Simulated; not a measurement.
## The substitutional impurity Lu_Ga in GaN (F-43m) at charge +1

Aim: the structure, spin and electronic states of Lu_Ga in GaN (F-43m) with charge +1. The model is a cell of 54 host atoms with 1 Ga taken out and 1 Lu put in.

Calculated with an electronic-structure code; plane-wave PAW DFT, r2SCAN; relaxation and single points of a defect supercell at fixed charge in a uniform background.

### 1. Set-up

The cell holds 54 atoms: 26 Ga, 27 N and 1 Lu. Its edges and angles: a = 9.542 Å, b = 9.542 Å, c = 9.542 Å, α = 60.0°, β = 60.0°, γ = 60.0°. It derives from GaN (space group F-43m). Nearest the centre at fractional (0.333, 0.667, 0.667): Lu35 at 0.00 Å, N30 at 1.95 Å, N18 at 1.95 Å, N34 at 1.95 Å, N36 at 1.95 Å, Ga33 at 3.18 Å, Ga17 at 3.18 Å, Ga29 at 3.18 Å. The cell carries charge +1.

Coordinates:

```xyz
54
Lattice="0.0000 6.7473 6.7473 6.7473 0.0000 6.7473 6.7473 6.7473 0.0000" Properties=species:S:1:pos:R:3 pbc="T T T"
Ga    0.0000    0.0000    0.0000
N     1.1245    1.1245    1.1245
Ga    2.2491    2.2491    0.0000
N     3.3736    3.3736    1.1245
Ga    4.4982    4.4982    0.0000
N     5.6227    5.6227    1.1245
Ga    2.2491    0.0000    2.2491
N     3.3736    1.1245    3.3736
Ga    4.4982    2.2491    2.2491
N     5.6227    3.3736    3.3736
Ga    6.7473    4.4982    2.2491
N     7.8718    5.6227    3.3736
Ga    4.4982    0.0000    4.4982
N     5.6227    1.1245    5.6227
Ga    6.7473    2.2491    4.4982
N     7.8718    3.3736    5.6227
Ga    8.9964    4.4982    4.4982
N    10.1209    5.6227    5.6227
Ga    0.0000    2.2491    2.2491
N     1.1245    3.3736    3.3736
Ga    2.2491    4.4982    2.2491
N     3.3736    5.6227    3.3736
Ga    4.4982    6.7473    2.2491
N     5.6227    7.8718    3.3736
Ga    2.2491    2.2491    4.4982
N     3.3736    3.3736    5.6227
Ga    4.4982    4.4982    4.4982
N     5.6227    5.6227    5.6227
Ga    6.7473    6.7473    4.4982
N     7.8718    7.8718    5.6227
Ga    4.4982    2.2491    6.7473
N     5.6227    3.3736    7.8718
Ga    6.7473    4.4982    6.7473
N     7.8718    5.6227    7.8718
Lu    8.9964    6.7473    6.7473
N    10.1209    7.8718    7.8718
Ga    0.0000    4.4982    4.4982
N     1.1245    5.6227    5.6227
Ga    2.2491    6.7473    4.4982
N     3.3736    7.8718    5.6227
Ga    4.4982    8.9964    4.4982
N     5.6227   10.1209    5.6227
Ga    2.2491    4.4982    6.7473
N     3.3736    5.6227    7.8718
Ga    4.4982    6.7473    6.7473
N     5.6227    7.8718    7.8718
Ga    6.7473    8.9964    6.7473
N     7.8718   10.1209    7.8718
Ga    4.4982    4.4982    8.9964
N     5.6227    5.6227   10.1209
Ga    6.7473    6.7473    8.9964
N     7.8718    7.8718   10.1209
Ga    8.9964    8.9964    8.9964
N    10.1209   10.1209   10.1209
```

Known beforehand: the electronic dielectric constant, 6.00, and the static one, 10.56, computed on the host (DFPT, PBEsol, on the r2SCAN cell), and a cell off the functional's own equilibrium shifts the ionic part.

The cell's shortest repeat is 9.5 Å.

The total moment is held at 1 μB.

### 2. Geometry, r2SCAN

Random displacements of about 0.05 Å break the site symmetry at the start, so that the relaxation can reach a distorted minimum if there is one. Forces are taken on a 2×2×2 shifted mesh. The cell holds 1 electron fewer than the neutral one, with a uniform background that keeps it neutral on the whole. The electron count is odd, so at least one spin is unpaired; this run locks the moment at 1 μB.

Contents of qp1_M1.relax/input.yaml:

```yaml
crystal:
  lattice:
    - [0.0, 6.74729083, 6.74729083]
    - [6.74729083, 0.0, 6.74729083]
    - [6.74729083, 6.74729083, 0.0]
  atoms:
    - { symbol: Ga, position: [0.0, 0.0, 0.0] }
    - { symbol: "N", position: [0.08333333, 0.08333333, 0.08333333] }
    - { symbol: Ga, position: [0.0, 0.0, 0.33333333] }
    - { symbol: "N", position: [0.08333333, 0.08333333, 0.41666667] }
    - { symbol: Ga, position: [0.0, 0.0, 0.66666667] }
    - { symbol: "N", position: [0.08333333, 0.08333333, 0.75] }
    - { symbol: Ga, position: [0.0, 0.33333333, 0.0] }
    - { symbol: "N", position: [0.08333333, 0.41666667, 0.08333333] }
    - { symbol: Ga, position: [0.0, 0.33333333, 0.33333333] }
    - { symbol: "N", position: [0.08333333, 0.41666667, 0.41666667] }
    - { symbol: Ga, position: [0.0, 0.33333333, 0.66666667] }
    - { symbol: "N", position: [0.08333333, 0.41666667, 0.75] }
    - { symbol: Ga, position: [0.0, 0.66666667, 0.0] }
    - { symbol: "N", position: [0.08333333, 0.75, 0.08333333] }
    - { symbol: Ga, position: [0.0, 0.66666667, 0.33333333] }
    - { symbol: "N", position: [0.08333333, 0.75, 0.41666667] }
    - { symbol: Ga, position: [0.0, 0.66666667, 0.66666667] }
    - { symbol: "N", position: [0.08333333, 0.75, 0.75] }
    - { symbol: Ga, position: [0.33333333, 0.0, 0.0] }
    - { symbol: "N", position: [0.41666667, 0.08333333, 0.08333333] }
    - { symbol: Ga, position: [0.33333333, 0.0, 0.33333333] }
    - { symbol: "N", position: [0.41666667, 0.08333333, 0.41666667] }
    - { symbol: Ga, position: [0.33333333, 0.0, 0.66666667] }
    - { symbol: "N", position: [0.41666667, 0.08333333, 0.75] }
    - { symbol: Ga, position: [0.33333333, 0.33333333, 0.0] }
    - { symbol: "N", position: [0.41666667, 0.41666667, 0.08333333] }
    - { symbol: Ga, position: [0.33333333, 0.33333333, 0.33333333] }
    - { symbol: "N", position: [0.41666667, 0.41666667, 0.41666667] }
    - { symbol: Ga, position: [0.33333333, 0.33333333, 0.66666667] }
    - { symbol: "N", position: [0.41666667, 0.41666667, 0.75] }
    - { symbol: Ga, position: [0.33333333, 0.66666667, 0.0] }
    - { symbol: "N", position: [0.41666667, 0.75, 0.08333333] }
    - { symbol: Ga, position: [0.33333333, 0.66666667, 0.33333333] }
    - { symbol: "N", position: [0.41666667, 0.75, 0.41666667] }
    - { symbol: Lu, position: [0.33333333, 0.66666667, 0.66666667] }
    - { symbol: "N", position: [0.41666667, 0.75, 0.75] }
    - { symbol: Ga, position: [0.66666667, 0.0, 0.0] }
    - { symbol: "N", position: [0.75, 0.08333333, 0.08333333] }
    - { symbol: Ga, position: [0.66666667, 0.0, 0.33333333] }
    - { symbol: "N", position: [0.75, 0.08333333, 0.41666667] }
    - { symbol: Ga, position: [0.66666667, 0.0, 0.66666667] }
    - { symbol: "N", position: [0.75, 0.08333333, 0.75] }
    - { symbol: Ga, position: [0.66666667, 0.33333333, 0.0] }
    - { symbol: "N", position: [0.75, 0.41666667, 0.08333333] }
    - { symbol: Ga, position: [0.66666667, 0.33333333, 0.33333333] }
    - { symbol: "N", position: [0.75, 0.41666667, 0.41666667] }
    - { symbol: Ga, position: [0.66666667, 0.33333333, 0.66666667] }
    - { symbol: "N", position: [0.75, 0.41666667, 0.75] }
    - { symbol: Ga, position: [0.66666667, 0.66666667, 0.0] }
    - { symbol: "N", position: [0.75, 0.75, 0.08333333] }
    - { symbol: Ga, position: [0.66666667, 0.66666667, 0.33333333] }
    - { symbol: "N", position: [0.75, 0.75, 0.41666667] }
    - { symbol: Ga, position: [0.66666667, 0.66666667, 0.66666667] }
    - { symbol: "N", position: [0.75, 0.75, 0.75] }
  host:
    repeats: [3, 3, 3]
    atoms:
      - { symbol: Ga, position: [0.0, 0.0, 0.0] }
      - { symbol: "N", position: [0.25, 0.25, 0.25] }
total_charge: 1
basis:
  ecutwfc: 500
  xc_grid: 2
hamiltonian:
  xc: r2scan
  pseudopotentials: { kind: paw, paw: { folder: soft_1 } }
kpoints:
  mp_grid: { grid: [2, 2, 2], shift: [0.5, 0.5, 0.5] }
magnetization:
  spin_polarized: true
  initial_magnetization: 1
  spin_locking: { lock_magnetization: hard }
scf:
  occupations: { method: fixed }
  max_iter: 100
output:
  forces: true
  charged_corrections:
    epsilon: 6.0
    static_epsilon: 10.56
    defect_position: [0.333333, 0.666667, 0.666667]
relax:
  f_tol: 0.02
  max_steps: 80
  random_displacement: { amplitude: 0.05, seed: 30 }
checkpoint:
  write: "../qp1_M1.relax.run"
  compress: false
  write_wavefunctions: true
  write_every: 100000
```

Command:

```sh
> dft run input.yaml --threads 8 --pin off --max-ram 15073MiB --backend cpu --events-out ev --progress --plain --runs-dir out
```

Numbers of over 12 decimals in the logs are rounded to 6 here.

What it wrote:

```text
[... repeated set-up lines and file paths are left out, and long positions are rounded to six places ...]
Warning: This run holds its total moment fixed (magnetization.spin_locking.lock_magnetization: hard) and mixes its density by anderson or broyden (scf.mixing.algorithm, typed or taken by auto). [...]
Engine: dft, x86_64-unknown-linux-gnu
Pseudopotentials: kind: paw
Pseudopotential: Ga, paw, valence charge 13, recommended cutoff 500 eV (meta_gga), soft_1/Ga.paw
Pseudopotential: N, paw, valence charge 5, recommended cutoff 500 eV (meta_gga), soft_1/N.paw
Pseudopotential: Lu, paw, valence charge 25, recommended cutoff 500 eV (meta_gga), soft_1/Lu.paw
Functional definition: r2SCAN
  parameter k0 = 0.174
  parameter k1 = 0.065
  parameter a1 = 4.9479
  exchange = r2scan_x(k0 = k0, k1 = k1, a1 = a1)
  correlation = r2scan_c
Crystal: 54 atoms, lattice volume = 614.353 Å³
Basis set: ecut = 500 eV, 15593 PW (Γ), exchange–correlation on 144×144×144 points (8 copies of the dense FFT grid, shifted against one another)
Bands: 303, of which v1, the nominal top of the filled ones, is band 249 counted from 1 (248 counted from 0)
Symmetry: 1 space group operations
k-points: 4 of 8 (time reversal used)
Non-local potential: Ga, projectors of the file, l = 0: 2, l = 1: 2, l = 2: 3, l = 3: 1
Non-local potential: N, projectors of the file, l = 0: 2, l = 1: 2, l = 2: 1
Non-local potential: Lu, projectors of the file, l = 0: 3, l = 1: 2, l = 2: 2, l = 3: 3
PAW form: soft (Blöchl's): semilocal exchange-correlation on the pseudo side does not see the compensation charge
PAW frozen core: Ga, regenerated for the run's functional (the file was generated under x = pbe(κ = 0.804, μ = 0.219515), c = pbe(β = 0.066725))
PAW frozen core: N, regenerated for the run's functional (the file was generated under x = pbe(κ = 0.804, μ = 0.219515), c = pbe(β = 0.066725))
PAW frozen core: Lu, regenerated for the run's functional (the file was generated under x = pbe(κ = 0.804, μ = 0.219515), c = pbe(β = 0.066725))
PAW one-centre angular grid: Ga, 590 points (default); XC on 160 Gauss nodes
PAW one-centre angular grid: N, 302 points (default); XC on 160 Gauss nodes
PAW one-centre angular grid: Lu, 974 points (default); XC on 160 Gauss nodes
Initial density: superposition of atomic densities (chi_scale 0.1, normalization cell, long waves kept (reshape's long-wave potential 0.22 eV rms))
Starting moments: Σ|m| = 1 μB on 54 of 54 sites
Initial wavefunctions: pseudopotential atomic-orbital guess
Functional: x = r2scan, c = r2scan; τ floored in thin density (d = 2e-4 eV/Å³)
SCF iter   1: F=—  HF=-123746.475776 eV  |F-HF|=—  |Δ(HF+E_count)|=         —  Δρ=6.19e-2 (↑6.11e-2 ↓6.19e-2)  dr2=9.43e1  dr2_τ=2.09e0  dr2_m=4.24e-2  M=1.000 μB ∫|m|=1.033 μB  β_m=1.20  ethr=3.10e-3  ⟨swp⟩=5.0  Hψ=8480  notcnv=0  defer=376
preconditioner: auto → Resta (q_TF=auto, 2.634 Å⁻¹)  ε∞=4.5  [insulator: Δε(μ)=0.028 eV  Ē_g=17.734 eV  n_scr=168 (ndim 8)  ℏωp=33.3 eV  f_vac=0.000  ε∞_Penn≈4.5]
spin=Collinear: Resta preconditioning applied to the charge; magnetization (m = ρ↑ − ρ↓) channel mixes plain (no charge-response kernel on spin).
SCF iter   2: F=—  HF=-123729.787121 eV  |F-HF|=—  |Δ(HF+E_count)|=    1.67e1  Δρ=3.97e-2 (↑3.97e-2 ↓3.91e-2)  dr2=3.72e1  dr2_τ=1.03e-1  dr2_m=1.77e-3  M=1.000 μB ∫|m|=1.190 μB  β_m=1.20  ethr=3.10e-3  ⟨swp⟩=4.0  Hψ=5312  notcnv=0  defer=389  κ⁻¹=1.0e0(r=1)
SCF iter   3: F=—  HF=-123723.863069 eV  |F-HF|=—  |Δ(HF+E_count)|=    5.92e0  Δρ=1.65e-2 (↑1.59e-2 ↓1.65e-2)  dr2=4.57e0  dr2_τ=3.21e-2  dr2_m=4.91e-3  M=1.000 μB ∫|m|=1.276 μB  β_m=1.20  ethr=3.10e-3  ⟨swp⟩=4.4  Hψ=6335  notcnv=0  defer=401  κ⁻¹=7.0e-2(r=2)
SCF iter   4: F=—  HF=-123723.474873 eV  |F-HF|=—  |Δ(HF+E_count)|=   3.88e-1  Δρ=9.49e-3 (↑9.49e-3 ↓9.39e-3)  dr2=1.35e0  dr2_τ=1.33e-2  dr2_m=1.32e-3  M=1.000 μB ∫|m|=1.238 μB  β_m=1.20  ethr=9.19e-4  ⟨swp⟩=3.5  Hψ=4645  notcnv=0  defer=419  κ⁻¹=1.0e-2(r=3)
SCF iter   5: F=—  HF=-123723.684933 eV  |F-HF|=—  |Δ(HF+E_count)|=   2.10e-1  Δρ=2.14e-2 (↑4.20e-3 ↓2.14e-2)  dr2=4.04e0  dr2_τ=5.07e-3  dr2_m=4.59e-1  M=1.000 μB ∫|m|=1.285 μB  β_m=1.20  ethr=2.71e-4  ⟨swp⟩=3.9  Hψ=4230  notcnv=0  defer=420  κ⁻¹=6.0e-3(r=4)
SCF iter   6: F=—  HF=-123723.773013 eV  |F-HF|=—  |Δ(HF+E_count)|=   8.81e-2  Δρ=2.79e-2 (↑4.28e-3 ↓2.79e-2)  dr2=6.42e0  dr2_τ=5.96e-3  dr2_m=8.49e-1  M=1.000 μB ∫|m|=1.315 μB  β_m=1.20  ethr=2.71e-4  ⟨swp⟩=2.5  Hψ=2765  notcnv=0  defer=417  κ⁻¹=3.1e-4(r=5)
SCF iter   7: F=—  HF=-123723.778826 eV  |F-HF|=—  |Δ(HF+E_count)|=   5.81e-3  Δρ=2.83e-2 (↑3.01e-3 ↓2.83e-2)  dr2=5.95e0  dr2_τ=3.10e-3  dr2_m=9.74e-1  M=1.000 μB ∫|m|=1.314 μB  β_m=1.20  ethr=2.71e-4  ⟨swp⟩=2.5  Hψ=3615  notcnv=0  defer=416  κ⁻¹=2.7e-4(r=6)
SCF iter   8: F=—  HF=-123723.793261 eV  |F-HF|=—  |Δ(HF+E_count)|=   1.44e-2  Δρ=3.83e-2 (↑2.33e-3 ↓3.83e-2)  dr2=9.40e0  dr2_τ=4.36e-3  dr2_m=1.94e0  M=1.000 μB ∫|m|=1.380 μB  β_m=1.20  ethr=2.71e-4  ⟨swp⟩=3.2  Hψ=4045  notcnv=0  defer=420  κ⁻¹=2.4e-4(r=7)
SCF iter   9: F=—  HF=-123723.772161 eV  |F-HF|=—  |Δ(HF+E_count)|=   2.11e-2  Δρ=3.77e-2 (↑2.32e-3 ↓3.77e-2)  dr2=9.19e0  dr2_τ=4.32e-3  dr2_m=1.87e0  M=1.000 μB ∫|m|=1.376 μB  β_m=1.20  ethr=2.71e-4  ⟨swp⟩=1.5  Hψ=2661  notcnv=0  defer=419  κ⁻¹=1.5e-5(r=8)
[...]
relax step   6: F+E_penalty+E_count = -123726.88912705 eV  Δ(F+E_penalty+E_count) = -7.308e-4 eV  max|allowed force component| = 5.118e-3 eV/Å  Δτ_max = 0.0034 Å  (9 SCF iters, accepted)
[...]
relax step   7: F+E_penalty+E_count = -123726.88913899 eV  Δ(F+E_penalty+E_count) = -1.195e-5 eV  max|allowed force component| = 2.884e-3 eV/Å  Δτ_max = 0.0008 Å  (8 SCF iters, accepted)
NSCF: frozen V_eff on 4 k-points
the band table was solved once a step of the walk had ended and its energy, with any forces and stress, was formed, with the checks that follow a solve (9333 applications of the Hamiltonian). They found nothing against the state; [...]
iter 1 solved again at ethr=1.00e-12 eV; its pass at ethr=3.10e-3 eV (dr2=4.12e-9 eV) is discarded
SCF iter   1: F=—  HF=-123726.889139 eV  |F-HF|=—  |Δ(HF+E_count)|=         —  Δρ=5.94e-7 (↑5.06e-7 ↓5.94e-7)  dr2=4.09e-9  dr2_τ=2.50e-11  dr2_m=5.87e-11  M=1.000 μB ∫|m|=1.232 μB  β_m=1.20  ethr=1.00e-12  ⟨swp⟩=2.8  Hψ=8738  notcnv=0
SCF iter   2: F=-123726.889139 eV  HF=-123726.889139 eV  |F-HF|=6.40e-10  |Δ(HF+E_count)|=  7.71e-10  Δρ=4.23e-7 (↑4.09e-7 ↓4.23e-7)  dr2=2.40e-9  dr2_τ=1.14e-11  dr2_m=5.92e-12  M=1.000 μB ∫|m|=1.232 μB  ethr=1.00e-12  ⟨swp⟩=3.0  Hψ=6432  notcnv=0
SCF 8 converged in 2 iterations: F = -123726.889139 eV  dr2 = 2.40e-9
NSCF: frozen V_eff on 4 k-points
the band table was solved once a step of the walk had ended and its energy, with any forces and stress, was formed, with the checks that follow a solve (7500 applications of the Hamiltonian). They found nothing against the state; [...]
SCF converged after 2 iterations
Stability not checked: this state was not tested for a lower state beside it, because the mixer in use, unlike msr1, does not test its closes by its own steps (another_mixer; see scf.mixing.algorithm and scf.lower_state_search)
Magnetization: 1.0000 μB (249.0000 up, 248.0000 down)
Absolute magnetization: 1.2336 μB (∫|ρ↑−ρ↓|, with the PAW one-centre terms)
Spin contamination: 0.0012 ħ² per cell (⟨S²⟩ above its minimum at these occupations)
Per-site moments (μB) at R_I (Å): [(0.00100102, 0.802663), (0.035583, 0.802663), (0.00101633, 0.802678), [... 51 left out ...]
Free energy (F): -123726.889139 eV
Harris-Foulkes:  -123726.889139 eV  (|F-HF|=6.40e-10)
Internal energy: -123726.889139 eV  (E = F + TS)
E sigma→0 (E₀):  -123726.889139 eV
Fermi energy:    9.701636 (↑ 9.632825, ↓ 9.701636) eV
--- Per-component energies (eV) ---
  E_band       = -272.167038
  E_kinetic    = 6805.266337
  E_local      = -43717.353106  (includes V_loc(G=0)·N_el)
  E_nonlocal   = -671.995486
  E_hartree    = 26293.120491
  E_xc         = -3273.853301
  E_vxc        = -4006.138699  (∫ρ·V_xc dr)
  E_paw        = -63232.697133  (= ΣΔE_a)
  E_vpaw       = -11487.555901  (= ΣTr[D̂ρ^β])
  E_aug_tail   = 0.000464  (compensation charges beyond the density's cutoff)
  E_vtau       = 219.368461  (kinetic-family band-sum trace: ∫τ·v_τ [+ j·A + Jᵃ·Aᵃ] dr)
  E_ewald      = -45912.272561
  E_core_change = -17.104844  (= ΣΔE_core)
  E_smearing   = -0.000000  (= −TS)
  E_closure    = 0.000000  (closes the sum)
  E_deformation_potential = 18.555716  (in the stress; not in F)
  Σ components = -123726.889139   (vs F -123726.889139, Δ=0.00e0)
--- Forces (eV/Å), atoms counted from 1 ---
  atom   1  Ga     0.00039831    -0.00013034     0.00038520
  atom   2  N      0.00054709     0.00005052    -0.00034223
  [... 14 atoms left out ...]
  atom  17  Ga    -0.00003854     0.00015302     0.00030079
  atom  18  N     -0.00060318     0.00072409    -0.00023490
  [... 6 atoms left out ...]
  atom  25  Ga     0.00046668     0.00026995     0.00052195
  [... 3 atoms left out ...]
  atom  29  Ga     0.00027262     0.00057649     0.00021734
  atom  30  N      0.00017066    -0.00085320     0.00032991
  [... 2 atoms left out ...]
  atom  33  Ga    -0.00029422     0.00010644     0.00014891
  atom  34  N     -0.00021785    -0.00003757    -0.00098248
  atom  35  Lu     0.00039896     0.00020159     0.00282703
  atom  36  N     -0.00060224    -0.00053869    -0.00162686
  [... 10 atoms left out ...]
  atom  47  Ga     0.00016799     0.00023951     0.00083979
  [... 7 atoms left out ...]
  max |Σ_I F_I| component: 3.23e-3 eV/Å
--- Charged-cell corrections in eV (Makov–Payne, q = +1.000 e, ε = 10.560) ---
  F (periodic)     = -123726.889139  (uncorrected; the corrections below are reported, never added to it)
  E_corr1          = +0.231646  (monopole, q²α_M/2εL)
  F Makov-Payne    = -123726.657493  (F + E_corr1; no measured alignment; for a localised charge, not one spread in a band: unchecked)
  no potential alignment in this run, which stands beside a crystal: run the host's input off dft write-host-input, and read the two finished runs by dft place-levels (neither reads a slab, a wire or a sheet, whose cell leaves a vacuum)
--- Band table (eV; the first three rows and the last of 8) ---
  k-point 0 ↑: bands = ["-45.2763", "-15.6403", "-15.6399", "-15.6285", [... 295 left out ...] "19.0899", "19.0948", "19.1479", "19.4587"]
  k-point 1 ↑: bands = ["-45.2763", "-15.6403", "-15.6399", "-15.6285", [... 295 left out ...] "18.8471", "18.8646", "18.9574", "19.5411"]
  [... further k-points left out ...]
--- Relaxed structure (7 steps of the walk, 6 accepted, 0 SCFs on fresh bases) ---
  F+E_penalty+E_count = -123726.88913899 eV   max|allowed force component| = 2.884e-3 eV/Å
  atoms:
    - { symbol: Ga, position: [0.000508, 0.000281, -0.000265] }
    - { symbol: N, position: [0.083754, 0.083367, 0.083155] }
    [... 14 atoms left out ...]
    - { symbol: Ga, position: [-0.004224, 0.667470, 0.666948] }
    - { symbol: N, position: [0.060547, 0.758027, 0.757637] }
    [... 6 atoms left out ...]
    - { symbol: Ga, position: [0.334176, 0.329724, 0.003452] }
    [... 3 atoms left out ...]
    - { symbol: Ga, position: [0.334231, 0.328891, 0.667001] }
    - { symbol: N, position: [0.425050, 0.393248, 0.757821] }
    [... 2 atoms left out ...]
    - { symbol: Ga, position: [0.334177, 0.667476, 0.328551] }
    - { symbol: N, position: [0.424867, 0.758025, 0.393332] }
    - { symbol: Lu, position: [0.332538, 0.665364, 0.665337] }
    - { symbol: N, position: [0.423009, 0.756035, 0.755761] }
    [... 10 atoms left out ...]
    - { symbol: Ga, position: [0.670677, 0.329724, 0.666951] }
    [... 7 atoms left out ...]
```

Run time: 5.8 min. Hardware: 8 threads of INTEL XEON PLATINUM 8581C at 2.10GHz (Emerald Rapids), shared host; peak memory 10 GiB; 41 min of CPU time.

Relaxation path:

| step | energy less that of the first step (eV) | largest force component (eV/Å) |
| --- | --- | --- |
| 1 | 0.0000 | 4.2202 |
| 2 | -2.7776 | 0.9969 |
| 3 | -3.2855 | 0.1122 |
| 4 | -3.2824 | 0.0809 |
| 5 | -3.2880 | 0.0433 |
| 6 | -3.2887 | 0.0051 |
| 7 | -3.2887 | 0.0029 |

Relaxation step 4 was tried and not accepted.

The atoms that moved most (Å, from the sites as typed, ahead of the random displacement, the mean shift of all atoms taken out):

| atom | dx | dy | dz | length |
| --- | --- | --- | --- | --- |
| N30 | -0.104 | 0.109 | -0.104 | 0.183 |
| N18 | 0.107 | -0.103 | -0.102 | 0.180 |
| N34 | -0.102 | -0.103 | 0.107 | 0.180 |
| N36 | 0.081 | 0.081 | 0.081 | 0.140 |
| Ga29 | -0.027 | 0.008 | -0.027 | 0.038 |
| Ga17 | 0.008 | -0.027 | -0.026 | 0.038 |
| Ga33 | -0.026 | -0.027 | 0.008 | 0.038 |
| Ga25 | 0.000 | 0.028 | -0.021 | 0.036 |

The largest force component ends at 0.0029 eV/Å, within the tolerance of 0.02 eV/Å. The energy fell by 3.29 eV, counted from the randomly displaced start.

Neighbours of Lu35 at the end:

| atom | distance (Å) |
| --- | --- |
| N36 | 2.116 |
| N18 | 2.119 |
| N34 | 2.119 |
| N30 | 2.120 |
| Ga29 | 3.195 |
| Ga17 | 3.196 |
| Ga33 | 3.196 |
| Ga25 | 3.215 |
| Ga47 | 3.215 |
| Ga13 | 3.215 |
| Ga51 | 3.215 |
| Ga5 | 3.217 |
| Ga21 | 3.217 |
| Ga31 | 3.227 |
| Ga53 | 3.227 |
| Ga23 | 3.228 |

(Continued in part 2 of 2.)

[Logs are printed without paths, hosts, clocks, repeated set-up lines and the standing remarks that a program may print on its own settings, such as how far it seeks lower states.]

[Hosts, paths, dates, database ids (printed as entryN), source tags and the programs' standing remarks are cut or masked in the printed files.]

[A defect's name tells the site on which it was built; relaxed atoms can leave that site.]

[For some hosts the program warned that the k-mesh of the response run may be too coarse for force constants and the static dielectric constant; such warnings are not shown here.]
